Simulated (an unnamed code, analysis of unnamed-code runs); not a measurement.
# A hop of O in SnO2 (P4_2/mnm), charge +2

Aim: the barrier of one jump in SnO2 (P4_2/mnm) at charge +2: V_O hop (2.9 Å). The model is a cell of 72 host atoms with 1 O taken out; O is the atom that moves.

Method: plane-wave PAW DFT, PBEsol; nudged elastic band between two relaxed defect structures at fixed charge in a uniform background, in the unnamed code.

## (1) Set-up

The cell holds 71 atoms: 24 Sn and 47 O. Cell: a = 9.537 Å, b = 9.537 Å, c = 9.637 Å, α = 90.0°, β = 90.0°, γ = 90.0°. It derives from SnO2 (space group P4_2/mnm). Nearest the centre at fractional (0.375, 0.472, 0.417): O12 at 1.46 Å, Sn61 at 1.46 Å, O44 at 2.36 Å, Sn7 at 2.56 Å, O22 at 2.70 Å, O18 at 2.70 Å, Sn67 at 2.70 Å, O28 at 2.85 Å. The cell carries charge +2.

The cell's shortest repeat is 9.5 Å.

## (2) Relaxation of the start point, charge +2

The ends come first: from an unrelaxed start the top is counted from too high an energy, and the barrier comes out too low. Small random displacements break the symmetry of the ideal sites, so that the defect can distort if it gains by it. The charge of +2 is set by the electron count, and a uniform background keeps the cell neutral.

The input, qp2.start/input.yaml:

```yaml
crystal:
  lattice:
    - [9.53680188, 0.0, 0.0]
    - [0.0, 9.53680188, 0.0]
    - [0.0, 0.0, 9.63728464]
  atoms:
    - { symbol: Sn, position: [0.25, 0.25, 0.16666667] }
    - { symbol: Sn, position: [0.0, 0.0, 0.0] }
    - { symbol: O, position: [0.09687292, 0.40312708, 0.16666667] }
    - { symbol: O, position: [0.40312708, 0.09687292, 0.16666667] }
    - { symbol: O, position: [0.15312708, 0.15312708, 0.0] }
    - { symbol: O, position: [0.34687292, 0.34687292, 0.0] }
    - { symbol: Sn, position: [0.25, 0.25, 0.5] }
    - { symbol: Sn, position: [0.0, 0.0, 0.33333333] }
    - { symbol: O, position: [0.09687292, 0.40312708, 0.5] }
    - { symbol: O, position: [0.40312708, 0.09687292, 0.5] }
    - { symbol: O, position: [0.15312708, 0.15312708, 0.33333333] }
    - { symbol: O, position: [0.34687292, 0.34687292, 0.33333333] }
    - { symbol: Sn, position: [0.25, 0.25, 0.83333333] }
    - { symbol: Sn, position: [0.0, 0.0, 0.66666667] }
    - { symbol: O, position: [0.09687292, 0.40312708, 0.83333333] }
    - { symbol: O, position: [0.40312708, 0.09687292, 0.83333333] }
    - { symbol: O, position: [0.15312708, 0.15312708, 0.66666667] }
    - { symbol: O, position: [0.34687292, 0.34687292, 0.66666667] }
    - { symbol: Sn, position: [0.25, 0.75, 0.16666667] }
    - { symbol: Sn, position: [0.0, 0.5, 0.0] }
    - { symbol: O, position: [0.09687292, 0.90312708, 0.16666667] }
    - { symbol: O, position: [0.40312708, 0.59687292, 0.16666667] }
    - { symbol: O, position: [0.15312708, 0.65312708, 0.0] }
    - { symbol: O, position: [0.34687292, 0.84687292, 0.0] }
    - { symbol: Sn, position: [0.25, 0.75, 0.5] }
    - { symbol: Sn, position: [0.0, 0.5, 0.33333333] }
    - { symbol: O, position: [0.09687292, 0.90312708, 0.5] }
    - { symbol: O, position: [0.15312708, 0.65312708, 0.33333333] }
    - { symbol: O, position: [0.34687292, 0.84687292, 0.33333333] }
    - { symbol: Sn, position: [0.25, 0.75, 0.83333333] }
    - { symbol: Sn, position: [0.0, 0.5, 0.66666667] }
    - { symbol: O, position: [0.09687292, 0.90312708, 0.83333333] }
    - { symbol: O, position: [0.40312708, 0.59687292, 0.83333333] }
    - { symbol: O, position: [0.15312708, 0.65312708, 0.66666667] }
    - { symbol: O, position: [0.34687292, 0.84687292, 0.66666667] }
    - { symbol: Sn, position: [0.75, 0.25, 0.16666667] }
    - { symbol: Sn, position: [0.5, 0.0, 0.0] }
    - { symbol: O, position: [0.59687292, 0.40312708, 0.16666667] }
    - { symbol: O, position: [0.90312708, 0.09687292, 0.16666667] }
    - { symbol: O, position: [0.65312708, 0.15312708, 0.0] }
    - { symbol: O, position: [0.84687292, 0.34687292, 0.0] }
    - { symbol: Sn, position: [0.75, 0.25, 0.5] }
    - { symbol: Sn, position: [0.5, 0.0, 0.33333333] }
    - { symbol: O, position: [0.59687292, 0.40312708, 0.5] }
    - { symbol: O, position: [0.90312708, 0.09687292, 0.5] }
    - { symbol: O, position: [0.65312708, 0.15312708, 0.33333333] }
    - { symbol: O, position: [0.84687292, 0.34687292, 0.33333333] }
    - { symbol: Sn, position: [0.75, 0.25, 0.83333333] }
    - { symbol: Sn, position: [0.5, 0.0, 0.66666667] }
    - { symbol: O, position: [0.59687292, 0.40312708, 0.83333333] }
    - { symbol: O, position: [0.90312708, 0.09687292, 0.83333333] }
    - { symbol: O, position: [0.65312708, 0.15312708, 0.66666667] }
    - { symbol: O, position: [0.84687292, 0.34687292, 0.66666667] }
    - { symbol: Sn, position: [0.75, 0.75, 0.16666667] }
    - { symbol: Sn, position: [0.5, 0.5, 0.0] }
    - { symbol: O, position: [0.59687292, 0.90312708, 0.16666667] }
    - { symbol: O, position: [0.90312708, 0.59687292, 0.16666667] }
    - { symbol: O, position: [0.65312708, 0.65312708, 0.0] }
    - { symbol: O, position: [0.84687292, 0.84687292, 0.0] }
    - { symbol: Sn, position: [0.75, 0.75, 0.5] }
    - { symbol: Sn, position: [0.5, 0.5, 0.33333333] }
    - { symbol: O, position: [0.59687292, 0.90312708, 0.5] }
    - { symbol: O, position: [0.90312708, 0.59687292, 0.5] }
    - { symbol: O, position: [0.65312708, 0.65312708, 0.33333333] }
    - { symbol: O, position: [0.84687292, 0.84687292, 0.33333333] }
    - { symbol: Sn, position: [0.75, 0.75, 0.83333333] }
    - { symbol: Sn, position: [0.5, 0.5, 0.66666667] }
    - { symbol: O, position: [0.59687292, 0.90312708, 0.83333333] }
    - { symbol: O, position: [0.90312708, 0.59687292, 0.83333333] }
    - { symbol: O, position: [0.65312708, 0.65312708, 0.66666667] }
    - { symbol: O, position: [0.84687292, 0.84687292, 0.66666667] }
total_charge: 2
basis:
  ecutwfc: 420
  xc_grid: 2
hamiltonian:
  xc: pbesol
kpoints:
  mp_grid: { grid: [1, 1, 1], shift: [0.25, 0.25, 0.25] }
scf:
  occupations: { method: fixed }
  max_iter: 150
output:
  forces: true
relax:
  f_tol: 0.02
  max_steps: 70
  random_displacement: { amplitude: 0.03, seed: 206 }
```

On the command line:

```console
$ dft run input.yaml --threads 4 --pin off --max-ram 14131MiB --backend cpu --events-out ev --progress --plain --runs-dir out
```

Numbers of over 12 decimals in the logs are rounded to 6 here.

The log of the run:

```text
[... repeated set-up lines and file paths are left out, and long positions are rounded to six places ...]
The last accepted step is kept in <dir> (removed where the run ends without a failure and the disk answers)
Engine: dft, aarch64-unknown-linux-gnu
Pseudopotentials: kind: paw
Pseudopotential: Sn, paw, valence charge 14, recommended cutoff 420 eV (normal), Sn.paw
Pseudopotential: O, paw, valence charge 6, recommended cutoff 420 eV (normal), O.paw
Functional definition: PBEsol
  exchange = pbesol_x
  correlation = pbesol_c
Crystal: 71 atoms, lattice volume = 876.517 Å³
Basis set: ecut = 420 eV, 17113 PW (Γ), exchange–correlation on 128×128×144 points (8 copies of the dense FFT grid, shifted against one another)
Bands: 379, of which v1, the nominal top of the filled ones, is band 308 counted from 1 (307 counted from 0)
Symmetry: 1 space group operations
k-points: 1
Non-local potential: Sn, projectors of the file, l = 0: 2, l = 1: 2, l = 2: 2, l = 3: 2
Non-local potential: O, projectors of the file, l = 0: 2, l = 1: 2, l = 2: 1
PAW form: soft (Blöchl's): semilocal exchange-correlation on the pseudo side does not see the compensation charge
PAW frozen core: Sn, regenerated for the run's functional, and the local potential with it (the file was generated under x = pbe(κ = 0.804, μ = 0.219515), c = pbe(β = 0.066725))
PAW frozen core: O, regenerated for the run's functional, and the local potential with it (the file was generated under x = pbe(κ = 0.804, μ = 0.219515), c = pbe(β = 0.066725))
PAW one-centre angular grid: Sn, 590 points (default); XC on 64 Gauss nodes
PAW one-centre angular grid: O, 110 points (default); XC on 64 Gauss nodes
Initial density: superposition of atomic densities (neutral atoms scaled as one to the charged cell's electrons: chi_scale 0, normalization atom), corrected by the library's trained network
Initial wavefunctions: pseudopotential atomic-orbital guess
Functional: x = pbesol(κ = 0.804, μ = 0.123457), c = pbesol(β = 0.046)
SCF iter   1: F=—  HF=-169174.300374 eV  |F-HF|=—  |Δ(HF+E_count)|=         —  Δρ=1.47e-2  dr2=3.65e0  ethr=1.77e-3  ⟨swp⟩=4.0  Hψ=1228  notcnv=0  defer=69
preconditioner: auto → Resta (q_TF=auto, 2.573 Å⁻¹)  ε∞=3.6  [insulator: Δε(μ)=1.012 eV  Ē_g=19.307 eV  n_scr=250 (ndim 8)  ℏωp=31.1 eV  f_vac=0.029  ε∞_Penn≈3.6]
SCF iter   2: F=—  HF=-169173.400353 eV  |F-HF|=—  |Δ(HF+E_count)|=   9.00e-1  Δρ=5.26e-3  dr2=5.41e-1  ethr=5.92e-4  ⟨swp⟩=2.0  Hψ=512  notcnv=0  defer=69
SCF iter   3: F=—  HF=-169173.271855 eV  |F-HF|=—  |Δ(HF+E_count)|=   1.28e-1  Δρ=2.69e-3  dr2=8.12e-2  ethr=8.78e-5  ⟨swp⟩=3.0  Hψ=625  notcnv=0  defer=69
SCF iter   4: F=—  HF=-169173.251392 eV  |F-HF|=—  |Δ(HF+E_count)|=   2.05e-2  Δρ=1.35e-3  dr2=1.66e-2  ethr=1.32e-5  ⟨swp⟩=3.0  Hψ=624  notcnv=0  defer=69
SCF iter   5: F=—  HF=-169173.249484 eV  |F-HF|=—  |Δ(HF+E_count)|=   1.91e-3  Δρ=8.52e-4  dr2=6.64e-3  ethr=2.69e-6  ⟨swp⟩=2.0  Hψ=622  notcnv=0  defer=69
SCF iter   6: F=—  HF=-169173.249504 eV  |F-HF|=—  |Δ(HF+E_count)|=   2.06e-5  Δρ=2.14e-4  dr2=3.51e-4  ethr=1.08e-6  ⟨swp⟩=2.0  Hψ=522  notcnv=0  defer=69
SCF iter   7: F=—  HF=-169173.249588 eV  |F-HF|=—  |Δ(HF+E_count)|=   8.42e-5  Δρ=1.36e-4  dr2=1.42e-4  ethr=5.69e-8  ⟨swp⟩=2.0  Hψ=618  notcnv=0  defer=69
SCF iter   8: F=-169173.249595 eV  HF=-169173.249594 eV  |F-HF|=1.36e-6  |Δ(HF+E_count)|=   5.22e-6  Δρ=3.57e-5  dr2=9.78e-6  ethr=1.62e-9  ⟨swp⟩=3.0  Hψ=1328  notcnv=0
SCF 1 converged in 8 iterations: F = -169173.249595 eV  dr2 = 9.78e-6
  greatest PAW one-centre occupation: 0.997 electrons in one spin orbital (limit 2), on the Sn atom at site 7 (counted from 0), in its partial waves of l = 2
relax step   1: F+E_penalty+E_count = -169173.24959494 eV  Δ(F+E_penalty+E_count) = +0.000e0 eV  max|allowed force component| = 2.544e0 eV/Å  Δτ_max = 0.0000 Å  (8 SCF iters, dr2 threshold 1.00e-5 eV, accepted)
[... the SCF cycles and remarks between the steps are left out from here to the last step ...]
relax step   2: F+E_penalty+E_count = -169175.04241983 eV  Δ(F+E_penalty+E_count) = -1.793e0 eV  max|allowed force component| = 7.961e-1 eV/Å  Δτ_max = 0.1971 Å  (7 SCF iters, dr2 threshold 1.00e-4 eV, accepted)
relax step   3: F+E_penalty+E_count = -169175.33199015 eV  Δ(F+E_penalty+E_count) = -2.896e-1 eV  max|allowed force component| = 1.294e-1 eV/Å  Δτ_max = 0.0929 Å  (7 SCF iters, dr2 threshold 3.96e-5 eV, accepted)
relax step   4: F+E_penalty+E_count = -169175.33919950 eV  Δ(F+E_penalty+E_count) = -7.209e-3 eV  max|allowed force component| = 8.953e-2 eV/Å  Δτ_max = 0.0315 Å  (7 SCF iters, dr2 threshold 1.05e-6 eV, accepted)
relax step   5: F+E_penalty+E_count = -169175.34298753 eV  Δ(F+E_penalty+E_count) = -3.788e-3 eV  max|allowed force component| = 4.464e-3 eV/Å  Δτ_max = 0.0112 Å  (7 SCF iters, dr2 threshold 5.01e-7 eV, accepted)
iter 1 solved again at ethr=7.98e-12 eV; its pass at ethr=3.10e-3 eV (dr2=4.92e-8 eV) is discarded
SCF iter   1: F=—  HF=-169175.342949 eV  |F-HF|=—  |Δ(HF+E_count)|=         —  Δρ=2.98e-6  dr2=5.01e-8  ethr=7.98e-12  ⟨swp⟩=2.0  Hψ=868  notcnv=0  defer=67
SCF iter   2: F=-169175.342988 eV  HF=-169175.342988 eV  |F-HF|=9.28e-9  |Δ(HF+E_count)|=   3.88e-5  Δρ=1.72e-6  dr2=2.14e-8  ethr=7.98e-12  ⟨swp⟩=4.0  Hψ=1140  notcnv=0
SCF 6 converged in 2 iterations: F = -169175.342988 eV  dr2 = 2.14e-8
relax step   6: F+E_penalty+E_count = -169175.34298753 eV  Δ(F+E_penalty+E_count) = -1.543e-9 eV  max|allowed force component| = 4.472e-3 eV/Å  Δτ_max = 0.0000 Å  (2 SCF iters, accepted)
SCF converged after 2 iterations
Free energy (F): -169175.342988 eV
Harris-Foulkes:  -169175.342988 eV  (|F-HF|=9.28e-9)
Internal energy: -169175.342988 eV  (E = F + TS)
E sigma→0 (E₀):  -169175.342988 eV
Fermi energy:    8.812944 eV
--- Per-component energies (eV) ---
  E_band       = -1712.812247
  E_kinetic    = 12745.239832
  E_local      = -35187.116136  (includes V_loc(G=0)·N_el)
  E_nonlocal   = 1615.539471
  E_hartree    = 18174.421348
  E_xc         = -12430.110056
  E_vxc        = -6619.040213  (∫ρ·V_xc dr)
  E_paw        = -104999.524405  (= ΣΔE_a)
  E_vpaw       = -10616.395470  (= ΣTr[D̂ρ^β])
  E_aug_tail   = 0.115807  (compensation charges beyond the density's cutoff)
  E_ewald      = -49102.403534
  E_core_change = 8.494686  (= ΣΔE_core)
  E_smearing   = -0.000000  (= −TS)
  E_closure    = -0.000000  (closes the sum)
  E_deformation_potential = 34.756538  (in the stress; not in F)
  Σ components = -169175.342988   (vs F -169175.342988, Δ=0.00e0)
--- Forces (eV/Å), atoms counted from 1 ---
  atom   1  Sn     0.00049955     0.00111162    -0.00122745
  atom   2  Sn    -0.00220504     0.00099264     0.00051289
  [... 4 atoms left out ...]
  atom   7  Sn     0.00197854    -0.00058733    -0.00124257
  [... 1 atom left out ...]
  atom   9  O      0.00237713    -0.00123586     0.00076675
  [... 2 atoms left out ...]
  atom  12  O     -0.00344176     0.00062089     0.00007517
  [... 5 atoms left out ...]
  atom  18  O     -0.00176479     0.00050330     0.00134786
  [... 3 atoms left out ...]
  atom  22  O      0.00143571    -0.00006962    -0.00017457
  [... 2 atoms left out ...]
  atom  25  Sn    -0.00166327     0.00101173     0.00026984
  [... 2 atoms left out ...]
  atom  28  O     -0.00017175    -0.00057753    -0.00232588
  [... 15 atoms left out ...]
  atom  44  O      0.00007317    -0.00212048     0.00140151
  [... 16 atoms left out ...]
  atom  61  Sn     0.00080350    -0.00146643     0.00447171
  [... 5 atoms left out ...]
  atom  67  Sn     0.00224068    -0.00117705    -0.00428315
  [... 4 atoms left out ...]
  max |Σ_I F_I| component: 2.11e-5 eV/Å
--- Relaxed structure (6 steps of the walk, 6 accepted, 0 SCFs on fresh bases) ---
  F+E_penalty+E_count = -169175.34298753 eV   max|allowed force component| = 4.472e-3 eV/Å
  atoms:
    - { symbol: Sn, position: [0.248949, 0.250399, 0.165861] }
    - { symbol: Sn, position: [0.005753, -0.005715, -0.000397] }
    [... 4 atoms left out ...]
    - { symbol: Sn, position: [0.249013, 0.249479, 0.499616] }
    [... 1 atom left out ...]
    - { symbol: O, position: [0.093890, 0.400084, 0.499603] }
    [... 2 atoms left out ...]
    - { symbol: O, position: [0.346940, 0.353762, 0.335569] }
    [... 5 atoms left out ...]
    - { symbol: O, position: [0.346892, 0.353931, 0.663625] }
    [... 3 atoms left out ...]
    - { symbol: O, position: [0.405580, 0.594277, 0.168844] }
    [... 2 atoms left out ...]
    - { symbol: Sn, position: [0.233481, 0.766592, 0.499615] }
    [... 2 atoms left out ...]
    - { symbol: O, position: [0.162313, 0.646996, 0.338859] }
    [... 15 atoms left out ...]
    - { symbol: O, position: [0.587742, 0.412461, 0.499606] }
    [... 16 atoms left out ...]
    - { symbol: Sn, position: [0.513289, 0.486682, 0.318467] }
    [... 5 atoms left out ...]
    - { symbol: Sn, position: [0.513353, 0.486763, 0.680750] }
    [... 4 atoms left out ...]
```

Wall time 98 s (4 threads of Arm Neoverse V1, shared host); peak memory 1.8 GiB.

Step by step:

| step | energy less that of the first step (eV) | largest force component (eV/Å) |
| --- | --- | --- |
| 1 | 0.0000 | 2.5435 |
| 2 | -1.7928 | 0.7961 |
| 3 | -2.0824 | 0.1294 |
| 4 | -2.0896 | 0.0895 |
| 5 | -2.0934 | 0.0045 |
| 6 | -2.0934 | 0.0045 |

The atoms that moved most (Å, from the sites as typed, ahead of the random displacement, the mean shift of all atoms taken out):

| atom | dx | dy | dz | length |
| --- | --- | --- | --- | --- |
| Sn25 | -0.160 | 0.161 | 0.000 | 0.227 |
| Sn61 | 0.124 | -0.125 | -0.140 | 0.224 |
| Sn67 | 0.125 | -0.124 | 0.139 | 0.224 |
| O44 | -0.090 | 0.091 | 0.000 | 0.128 |
| O29 | 0.058 | -0.088 | 0.057 | 0.120 |
| O35 | 0.058 | -0.086 | -0.057 | 0.119 |
| O27 | -0.082 | 0.084 | 0.000 | 0.118 |
| O34 | 0.086 | -0.056 | -0.057 | 0.118 |

Neighbours of O12 at the end:

| atom | distance (Å) |
| --- | --- |
| Sn61 | 2.037 |
| Sn7 | 2.088 |
| Sn1 | 2.126 |
| O11 | 2.650 |
| O44 | 2.844 |
| O22 | 2.856 |
| O9 | 2.919 |
| O3 | 2.925 |
| O10 | 2.973 |

Numbers from this step:

- free energy: -169175.3430 eV
- r.m.s. move of the farther half of the atoms: 0.04241 Å
- largest move from the ideal geometry of this structure, a common shift of the far atoms taken out: 0.2281 Å

The relaxation gained 2.093 eV and ended with a largest force component of 0.0045 eV/Å.

## (3) Relaxation of the end point, charge +2

The end point is relaxed in the same cell and settings, so that the two energies compare. Atoms more than 3.2 Å from the middle of the hop start where the first relaxation left them, the nearer ones on or close to their ideal places, with small random displacements.

The input, qp2.end/input.yaml:

```yaml
crystal:
  lattice:
    - [9.53680188, 0.0, 0.0]
    - [0.0, 9.53680188, 0.0]
    - [0.0, 0.0, 9.63728464]
  atoms:
    - { symbol: Sn, position: [0.24890403, 0.25046363, 0.16635143] }
    - { symbol: Sn, position: [0.00570798, -0.00565063, 9.373e-05] }
[... 4 atom lines left out ...]
    - { symbol: Sn, position: [0.25, 0.25, 0.5] }
[... 1 atom line left out ...]
    - { symbol: O, position: [0.09687292, 0.40312708, 0.5] }
[... 2 atom lines left out ...]
    - { symbol: O, position: [0.402986, 0.597014, 0.5] }
[... 5 atom lines left out ...]
    - { symbol: O, position: [0.34687292, 0.34687292, 0.66666667] }
[... 3 atom lines left out ...]
    - { symbol: O, position: [0.40312708, 0.59687292, 0.16666667] }
[... 2 atom lines left out ...]
    - { symbol: Sn, position: [0.25, 0.75, 0.5] }
[... 2 atom lines left out ...]
    - { symbol: O, position: [0.15312708, 0.65312708, 0.33333333] }
[... 9 atom lines left out ...]
    - { symbol: O, position: [0.60195576, 0.398261, 0.1566178] }
[... 5 atom lines left out ...]
    - { symbol: O, position: [0.59687292, 0.40312708, 0.5] }
[... 16 atom lines left out ...]
    - { symbol: Sn, position: [0.5, 0.5, 0.33333333] }
[... 2 atom lines left out ...]
    - { symbol: O, position: [0.6459542, 0.65330481, 0.3360707] }
[... 2 atom lines left out ...]
    - { symbol: Sn, position: [0.5, 0.5, 0.66666667] }
[... 3 atom lines left out ...]
    - { symbol: O, position: [0.84555591, 0.84679491, 0.6670744] }
total_charge: 2
basis:
  ecutwfc: 420
  xc_grid: 2
hamiltonian:
  xc: pbesol
kpoints:
  mp_grid: { grid: [1, 1, 1], shift: [0.25, 0.25, 0.25] }
scf:
  occupations: { method: fixed }
  max_iter: 150
output:
  forces: true
relax:
  f_tol: 0.02
  max_steps: 70
  random_displacement: { amplitude: 0.01, seed: 206 }
```

The log of the run:

```text
[...]
Crystal: 71 atoms, lattice volume = 876.517 Å³
Basis set: ecut = 420 eV, 17113 PW (Γ), exchange–correlation on 128×128×144 points (8 copies of the dense FFT grid, shifted against one another)
Bands: 379, of which v1, the nominal top of the filled ones, is band 308 counted from 1 (307 counted from 0)
Symmetry: 1 space group operations
k-points: 1
[...]
SCF iter   1: F=—  HF=-169174.146696 eV  |F-HF|=—  |Δ(HF+E_count)|=         —  Δρ=1.47e-2  dr2=3.49e0  ethr=1.77e-3  ⟨swp⟩=4.0  Hψ=1228  notcnv=0  defer=69
[...]
SCF iter   9: F=-169173.135105 eV  HF=-169173.135109 eV  |F-HF|=4.03e-6  |Δ(HF+E_count)|=   4.92e-6  Δρ=2.83e-5  dr2=6.42e-6  ethr=1.62e-9  ⟨swp⟩=4.0  Hψ=1114  notcnv=0
SCF 1 converged in 9 iterations: F = -169173.135105 eV  dr2 = 6.42e-6
[...]
F+E_penalty+E_count = -169175.35272414 eV   max|allowed force component| = 3.421e-3 eV/Å
  atoms:
    - { symbol: Sn, position: [0.237161, 0.236628, 0.152043] }
    - { symbol: Sn, position: [-0.003692, -0.004220, -0.002359] }
[...]
- { symbol: Sn, position: [0.237270, 0.236741, 0.514198] }
    [... 1 atom left out ...]
    - { symbol: O, position: [0.104451, 0.403254, 0.497186] }
[...]
- { symbol: O, position: [0.397602, 0.587747, 0.494039] }
[...]
- { symbol: O, position: [0.344949, 0.344366, 0.663958] }
[...]
- { symbol: O, position: [0.397275, 0.587397, 0.172426] }
[...]
- { symbol: Sn, position: [0.249530, 0.750378, 0.499348] }
[...]
- { symbol: O, position: [0.150543, 0.656111, 0.333190] }
    [... 15 atoms left out ...]
    - { symbol: O, position: [0.588346, 0.397135, 0.494040] }
    [... 16 atoms left out ...]
    - { symbol: Sn, position: [0.517042, 0.516530, 0.333237] }
    [... 5 atoms left out ...]
    - { symbol: Sn, position: [0.498536, 0.498002, 0.665469] }
    [... 4 atoms left out ...]
[key lines of the parts left out:]
SCF converged after 6 iterations
Free energy (F): -169175.352724 eV
Fermi energy:    8.821562 eV
```

It took 87 s on 4 threads; peak memory 1.8 GiB.

The steps of the relaxation:

| step | energy less that of the first step (eV) | largest force component (eV/Å) |
| --- | --- | --- |
| 1 | 0.0000 | 2.7943 |
| 2 | -1.9079 | 0.6858 |
| 3 | -2.2020 | 0.2106 |
| 4 | -2.2174 | 0.0372 |
| 5 | -2.2176 | 0.0034 |

The atoms that moved most (Å, from the sites as typed, ahead of the random displacement):

| atom | dx | dy | dz | length |
| --- | --- | --- | --- | --- |
| Sn61 | 0.162 | 0.158 | 0.000 | 0.226 |
| Sn7 | -0.122 | -0.126 | 0.138 | 0.223 |
| Sn1 | -0.113 | -0.131 | -0.137 | 0.220 |
| O38 | -0.134 | -0.013 | 0.154 | 0.204 |
| O64 | 0.153 | 0.080 | -0.027 | 0.174 |
| O50 | -0.074 | 0.032 | -0.099 | 0.127 |
| O27 | 0.121 | -0.023 | -0.003 | 0.123 |
| O22 | -0.057 | -0.090 | 0.057 | 0.120 |

Neighbours of O12 at the end:

| atom | distance (Å) |
| --- | --- |
| Sn61 | 2.040 |
| Sn67 | 2.095 |
| Sn25 | 2.098 |
| O44 | 2.572 |
| O18 | 2.885 |
| O28 | 2.895 |
| O34 | 2.915 |
| O29 | 2.940 |
| O70 | 2.974 |
| O35 | 2.999 |

Numbers from this step:

```yaml
free_energy: -169175.3527 eV
r_m_s_move_of_the_farther_half_of_the_atoms: 0.04309 Å
largest_move_from_the_ideal_geometry_of_this_structure_a_common_shift_of_the_far_atoms_taken_out: 0.2278 Å
```

The relaxation gained 2.218 eV and ended with a largest force component of 0.0034 eV/Å. The end lies 0.010 eV below the start.

(Continued in part 2 of 4.)

[Logs are printed without paths, hosts, clocks, repeated set-up lines and the standing remarks that a program may print on its own settings, such as how far it seeks lower states.]

[Hosts, paths, dates, database ids (printed as entryN), source tags and the programs' standing remarks are cut or masked in the printed files.]
